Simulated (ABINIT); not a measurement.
Two runs on Al2O3 (Corundum).

The structure is trigonal, space group R-3c (No. 167). Conventional cell: a = 4.760 Å, b = 4.760 Å, c = 12.996 Å, α = 90.00°, β = 90.00°, γ = 120.00°. Nearest to Al lie 6 O at 1.85 to 1.97 Å. Nearest to O lie 4 Al at 1.85 to 1.97 Å. Farther neighbours and most contacts between anions are not listed.

```xyz
10
Lattice="2.3802 1.3742 4.3319 -2.3802 1.3742 4.3319 0.0000 -2.7485 4.3319" Properties=species:S:1:pos:R:3 pbc="T T T"
Al    0.0000    0.0000    4.5765
Al    0.0000    0.0000    1.9213
Al    0.0000    0.0000    8.4191
Al    0.0000    0.0000   11.0743
O    -0.9203    1.3742    7.5808
O    -0.7300   -1.4841    7.5808
O     1.6503    0.1099    7.5808
O     0.9203   -1.3742    5.4148
O     0.7300    1.4841    5.4148
O    -1.6503   -0.1099    5.4148
```

The cell and positions come from the Crystallography Open Database and are kept as given unless a step says otherwise.

The first (ABINIT, G0W0 on LDA, norm-conserving files, 2×2×2 mesh, 156 bands, screening to 106.1 eV, Godby-Needs plasmon pole) moved the gap on the mesh from 6.21 eV to 8.51 eV.

What gap does the second give (ABINIT, G0W0 on LDA, norm-conserving files, 2×2×2 mesh, 156 bands, screening to 106.1 eV, contour deformation)?

8.53 eV, that is +0.02 eV from the first. These two treatments agree here; that need not hold for other pole counts or grids.

The 2×2×2 mesh is coarse for this cell, which bears on the long-range parts of exchange and screening.

Wall times in the study that this comes from, which may hold more runs than are used here (ABINIT, LDA, Al2O3, 10 atoms, cutoff 36 Ha), on shared hosts:

| run | k-mesh | bands | screening cutoff | frequencies | hardware | wall time |
| --- | --- | --- | --- | --- | --- | --- |
| SCF | 6×6×6 | – | – | – | 8 MPI ranks of Intel Xeon 6975P-C (Granite Rapids) | 47 s |
| states at fixed density | 2×2×2 | 170 | – | – | 4 MPI ranks × 2 threads of Intel Xeon 6975P-C (Granite Rapids) | 46 s |
| screening | 2×2×2 | 156 | 3.9 Ha | plasmon pole | 8 MPI ranks of Intel Xeon 6975P-C (Granite Rapids) | 33 s |
| G0W0 self-energy | 2×2×2 | 156 | 3.9 Ha | plasmon pole | 8 MPI ranks of Intel Xeon 6975P-C (Granite Rapids) | 39 s |
| screening | 2×2×2 | 156 | 3.9 Ha | – | 8 MPI ranks of Intel Xeon 6975P-C (Granite Rapids) | 38 s |
| G0W0 self-energy | 2×2×2 | 156 | 3.9 Ha | contour deformation | 8 MPI ranks of Intel Xeon 6975P-C (Granite Rapids) | 25 s |

Each time is that of one step. Some steps read the files of earlier runs, which need not all be listed here.

[Paths, hosts, dates, memory and timing lines, banners, echoed tables and standing remarks are left out of the program output.]

[Logs are printed without paths, hosts, clocks, repeated set-up lines and the standing remarks that a program may print on its own settings, such as how far it seeks lower states.]

[Runs of the session that timed out or met a known fault of the program may be left out.]

[Hosts, paths, dates, database ids (printed as entryN), source tags and the programs' standing remarks are cut or masked in the printed files.]

[G0W0 gaps are taken among the corrected bands and points alone; a level outside them can change the order at an edge.]

[Where the unnamed code stands beside ABINIT at settings called matched, ABINIT's density can come from a denser mesh and the files from another edition; pairs whose starting gaps differed by over 0.03 eV were left out, so agreement reads better than it is.]
